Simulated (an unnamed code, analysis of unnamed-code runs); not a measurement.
# Na2WO4 (Fd-3m):Na_i (8-fold void), thermodynamic levels from a 56-atom cell

Charge states of Na_i (8-fold void) in Na2WO4 (Fd-3m), set against the band edges. Model: a cell of 56 host atoms with 1 Na put in.

Program: the unnamed code. Level of theory: place-levels on PBEsol runs: charge-transition levels and formation energies with image-charge correction and potential alignment at the atomic sites; PAW set soft_1. Results are calculated unless marked as measured.

## 1. Starting point

The cell holds 57 atoms: 17 Na, 8 W and 32 O. Its edges and angles: a = 9.109 Å, b = 9.109 Å, c = 9.109 Å, α = 90.0°, β = 90.0°, γ = 90.0°. It derives from Na2WO4 (space group Fd-3m). Nearest the centre at fractional (0.250, 0.250, 0.250): Na57 at 0.00 Å, Na1 at 1.97 Å, Na13 at 1.97 Å, Na5 at 1.97 Å, Na9 at 1.97 Å, O41 at 2.16 Å, O45 at 2.16 Å, O49 at 2.16 Å.

Screening for the image-charge correction: ε∞ = 2.86, ε0 = 6.10, from a response run on this crystal (DFPT, PBEsol) at that run's own cell.

The cell's shortest repeat is 9.1 Å.

## 2. What was run first

A transition level is the Fermi level at which two charge states cost the same, so each charge needs its own total energy, at its own relaxed structure.

Random displacements of about 0.05 Å break the site symmetry at the start, so that the relaxation can reach a distorted minimum if there is one. Forces are taken at the zone centre alone. The cell holds 1 electron more than the neutral one, with a uniform background that keeps it neutral on the whole.

The sampling was tested on the host first: at the k-points planned (1x1x1 Gamma-centred) its energy lies 0.003 eV an atom from the dense-mesh value, under the bound of 0.02 eV set for this test; that bounds the host's error, not the defect's.

One state's input; the others differ in charge, spin, start and seed, and in occupations where the table says so.

Contents of qm1.relax_smeared/input.yaml:

```yaml
crystal:
  lattice:
    - [9.10882359, 0.0, 0.0]
    - [0.0, 9.10882359, 0.0]
    - [0.0, 0.0, 9.10882359]
  atoms:
    - { symbol: Na, position: [0.125, 0.375, 0.375] }
    - { symbol: Na, position: [0.125, 0.875, 0.875] }
    - { symbol: Na, position: [0.625, 0.375, 0.875] }
    - { symbol: Na, position: [0.625, 0.875, 0.375] }
    - { symbol: Na, position: [0.375, 0.125, 0.375] }
    - { symbol: Na, position: [0.375, 0.625, 0.875] }
    - { symbol: Na, position: [0.875, 0.125, 0.875] }
    - { symbol: Na, position: [0.875, 0.625, 0.375] }
    - { symbol: Na, position: [0.375, 0.375, 0.125] }
    - { symbol: Na, position: [0.375, 0.875, 0.625] }
    - { symbol: Na, position: [0.875, 0.375, 0.625] }
    - { symbol: Na, position: [0.875, 0.875, 0.125] }
    - { symbol: Na, position: [0.125, 0.125, 0.125] }
    - { symbol: Na, position: [0.125, 0.625, 0.625] }
    - { symbol: Na, position: [0.625, 0.125, 0.625] }
    - { symbol: Na, position: [0.625, 0.625, 0.125] }
    - { symbol: W, position: [0.25, 0.25, 0.75] }
    - { symbol: W, position: [0.25, 0.75, 0.25] }
    - { symbol: W, position: [0.75, 0.25, 0.25] }
    - { symbol: W, position: [0.75, 0.75, 0.75] }
    - { symbol: W, position: [0.0, 0.0, 0.5] }
    - { symbol: W, position: [0.0, 0.5, 0.0] }
    - { symbol: W, position: [0.5, 0.0, 0.0] }
    - { symbol: W, position: [0.5, 0.5, 0.5] }
    - { symbol: O, position: [0.36327612, 0.13672388, 0.63672388] }
    - { symbol: O, position: [0.36327612, 0.63672388, 0.13672388] }
    - { symbol: O, position: [0.86327612, 0.13672388, 0.13672388] }
    - { symbol: O, position: [0.86327612, 0.63672388, 0.63672388] }
    - { symbol: O, position: [0.13672388, 0.36327612, 0.63672388] }
    - { symbol: O, position: [0.13672388, 0.86327612, 0.13672388] }
    - { symbol: O, position: [0.63672388, 0.36327612, 0.13672388] }
    - { symbol: O, position: [0.63672388, 0.86327612, 0.63672388] }
    - { symbol: O, position: [0.13672388, 0.13672388, 0.86327612] }
    - { symbol: O, position: [0.13672388, 0.63672388, 0.36327612] }
    - { symbol: O, position: [0.63672388, 0.13672388, 0.36327612] }
    - { symbol: O, position: [0.63672388, 0.63672388, 0.86327612] }
    - { symbol: O, position: [0.36327612, 0.36327612, 0.86327612] }
    - { symbol: O, position: [0.36327612, 0.86327612, 0.36327612] }
    - { symbol: O, position: [0.86327612, 0.36327612, 0.36327612] }
    - { symbol: O, position: [0.86327612, 0.86327612, 0.86327612] }
    - { symbol: O, position: [0.38672388, 0.11327612, 0.11327612] }
    - { symbol: O, position: [0.38672388, 0.61327612, 0.61327612] }
    - { symbol: O, position: [0.88672388, 0.11327612, 0.61327612] }
    - { symbol: O, position: [0.88672388, 0.61327612, 0.11327612] }
    - { symbol: O, position: [0.11327612, 0.38672388, 0.11327612] }
    - { symbol: O, position: [0.11327612, 0.88672388, 0.61327612] }
    - { symbol: O, position: [0.61327612, 0.38672388, 0.61327612] }
    - { symbol: O, position: [0.61327612, 0.88672388, 0.11327612] }
    - { symbol: O, position: [0.11327612, 0.11327612, 0.38672388] }
    - { symbol: O, position: [0.11327612, 0.61327612, 0.88672388] }
    - { symbol: O, position: [0.61327612, 0.11327612, 0.88672388] }
    - { symbol: O, position: [0.61327612, 0.61327612, 0.38672388] }
    - { symbol: O, position: [0.38672388, 0.38672388, 0.38672388] }
    - { symbol: O, position: [0.38672388, 0.88672388, 0.88672388] }
    - { symbol: O, position: [0.88672388, 0.38672388, 0.88672388] }
    - { symbol: O, position: [0.88672388, 0.88672388, 0.38672388] }
  supercell: [1, 1, 1]
  defects: [{ interstitial: { symbol: Na, position: [0.25, 0.25, 0.25] } }]
total_charge: -1
basis:
  ecutwfc: 420
  xc_grid: 2
hamiltonian:
  xc: pbesol
  pseudopotentials: { kind: paw, paw: { folder: soft_1 }, xc_functional: pbe }
kpoints:
  mp_grid: { grid: [1, 1, 1] }
scf:
  occupations: { method: fermi_dirac, width: 0.01 }
  max_iter: 80
output:
  forces: true
  charged_corrections: { epsilon: 2.86, static_epsilon: 6.1 }
relax:
  f_tol: 0.01
  max_steps: 80
  random_displacement: { amplitude: 0.05, seed: 763 }
checkpoint:
  write: "../qm1.relax_smeared.run"
  compress: false
  write_wavefunctions: true
  write_every: 100000
```

Command:

```
dft run input.yaml --threads 4 --pin off --max-ram 7536MiB --backend cpu --events-out ev --progress --plain --runs-dir out
```

The run of this state that the levels use, under PBEsol:

Contents of qm1.point/input.yaml:

```yaml
crystal:
  checkpoint: "../qm1.relax_smeared.run"
  host: checkpoint
total_charge: -1
basis:
  ecutwfc: 420
  xc_grid: 2
hamiltonian:
  xc: pbesol
  pseudopotentials: { kind: paw, paw: { folder: soft_1 }, xc_functional: pbe }
kpoints:
  mp_grid: { grid: [1, 1, 1] }
scf:
  occupations: { method: fermi_dirac, width: 0.01 }
  max_iter: 80
output:
  forces: true
  eigenvalues: true
  charged_corrections:
    epsilon: 2.86
    static_epsilon: 6.1
    defect_position: [0.25, 0.25, 0.25]
  eigenstates: { localisation: true }
  populations: true
  band_densities: [{ bands: [v1, v1] }, { bands: [c1, c1] }]
  write_density: true
  write_potential: true
  volumetric_format: npy
checkpoint:
  read: "../qm1.relax_smeared.run"
  write: "../qm1.point.run"
  compress: false
  write_wavefunctions: false
  write_every: 100000
```

Command:

```
dft run input.yaml --threads 4 --pin off --max-ram 7536MiB --backend cpu --events-out ev --progress --plain --runs-dir out
```

Relaxations under PBEsol at the zone centre alone; times on 4 threads of Arm Neoverse V2, shared host:

```csv
charge,moment (μB),occupations,outcome,steps,largest displacement against the far atoms (Å),time
−1,0,fermi-dirac,converged,33,2.32,2.1 min
0,1,fermi-dirac,converged,6,0.40,55 s
−1,2,fermi-dirac,converged,52,2.36,9.9 min
```

Single points under PBEsol at the zone centre alone; times on 4 threads of Arm Neoverse V2, shared host:

```csv
charge,moment (μB),occupations,outcome,time
−1,0,fermi-dirac,converged,3.8 s
0,1,fermi-dirac,converged,13 s
−1,2,fermi-dirac,converged,13 s
```

Distances (Å) from Na57 to the nearest atoms after relaxation with PBEsol:

```csv
charge,moment (μB),1.,2.,3.,4.,5.,6.
−1,0,O 2.12,O 2.18,O 2.22,O 2.38,Na 2.58,Na 2.86
−1,2,O 2.19,O 2.22,O 2.23,O 2.36,Na 2.78,Na 2.79
0,1,O 2.13,O 2.13,O 2.14,O 2.14,Na 2.37,Na 2.37
```

## 3. place-levels, PBEsol

A charged cell interacts with its images and the background, and its potential has another zero than the host's. place-levels removes the first by a point-charge model, screened by the static dielectric constant since the ions have relaxed around the charge, and the second by comparing potentials at atoms far from the defect.

The host is a run of the defect-free crystal in the same cutoffs, grids and k-points, so that basis and sampling errors cancel in part in the differences. Its band edges come from a run of the primitive cell that searches the zone for them. Chemical potentials are energies per atom of Na (bcc), run with the same functional and cutoff.

Contents of levels.point.yaml:

```yaml
host:
  run: host.point.run
  levels_from: { run: edges.point.run }
states: [qm1.point.run, q0_M1.point.run, qm1_M2.point.run]
geometry_from:
  qm1.point.run: qm1.relax_smeared.run
  q0_M1.point.run: q0_M1.relax_smeared.run
  qm1_M2.point.run: qm1_M2.relax_smeared.run
  host.point.run: host.relax.run
chemical_potentials:
  Na:
    energy: -1475.868459
    dataset: <sha256 of the dataset>
epsilon: 2.86
static_epsilon: 6.1
vertical:
  - { from: qm1.point.run, to: qm1.point_neutral.run }
  - { from: qm1_M2.point.run, to: qm1_M2.point_neutral.run }
```

Command:

```
dft place-levels levels.point.yaml -- --threads 4 --pin off --max-ram 7536MiB
```

It took 0.31 s on 4 threads of Arm Neoverse V2, shared host.

Before running: what should come out for the gap of the host and level (0/minus 1)?

Of the charges placed (−1 and 0), the lowest changes at 4.01 eV (0/−1) above the valence top, in a gap of 4.98 eV. A neutral run at a charged structure lies 0.78 eV below the neutral state placed. Unless it holds a band carrier, charge 0 isn't at its lowest here, and with that energy the steps would read (0/−1) 4.79 eV, which can change which charges are lowest. Charges above 0 and below −1 were not placed, so these runs say nothing of levels that involve them.

| Item | Value |
| --- | --- |
| gap of the host | 4.98 eV (PBEsol) |
| level (0/minus 1) | 4.01 eV above the valence top |
| lowest of the charges placed, just above the valence top (0.02 eV) | 0 |
| lowest of the charges placed, just below the conduction bottom (0.02 eV) | −1 |
| lowest formation energy at mid-gap of the charges run, elemental references | 3.33 eV |
| standing of these levels | doubtful, see below |

States placed: 0 at 1 μB; −1 at 2 μB and 0 μB. Other spin states or structures, where not listed, weren't placed. At charge −1 the atom put in ends up to 2.4 Å from its starting place, so the name tells the start alone and the levels can join different sites. The program doubts the alignment of potentials for at least one state, a sign that the cell is small. What this leaves open: sampling at the zone centre alone can move energies of charged and open-shell states by tenths of an eV or more in cells of this size; PBEsol makes the gap too small and tends to spread out bound carriers; where a gas molecule sets a chemical potential or the host's formation energy, its binding is uncorrected; spin–orbit coupling, which can matter with heavy atoms, is left out.

[Logs are printed without paths, hosts, clocks, repeated set-up lines and the standing remarks that a program may print on its own settings, such as how far it seeks lower states.]

[Hosts, paths, dates, database ids (printed as entryN), source tags and the programs' standing remarks are cut or masked in the printed files.]

[Where a table of states has a column of steps, it counts the stored structures, which are thinned; the runs took as many ionic steps or more.]

[A defect's name tells the site on which it was built; relaxed atoms can leave that site.]

[For some hosts the program warned that the k-mesh of the response run may be too coarse for force constants and the static dielectric constant; such warnings are not shown here.]
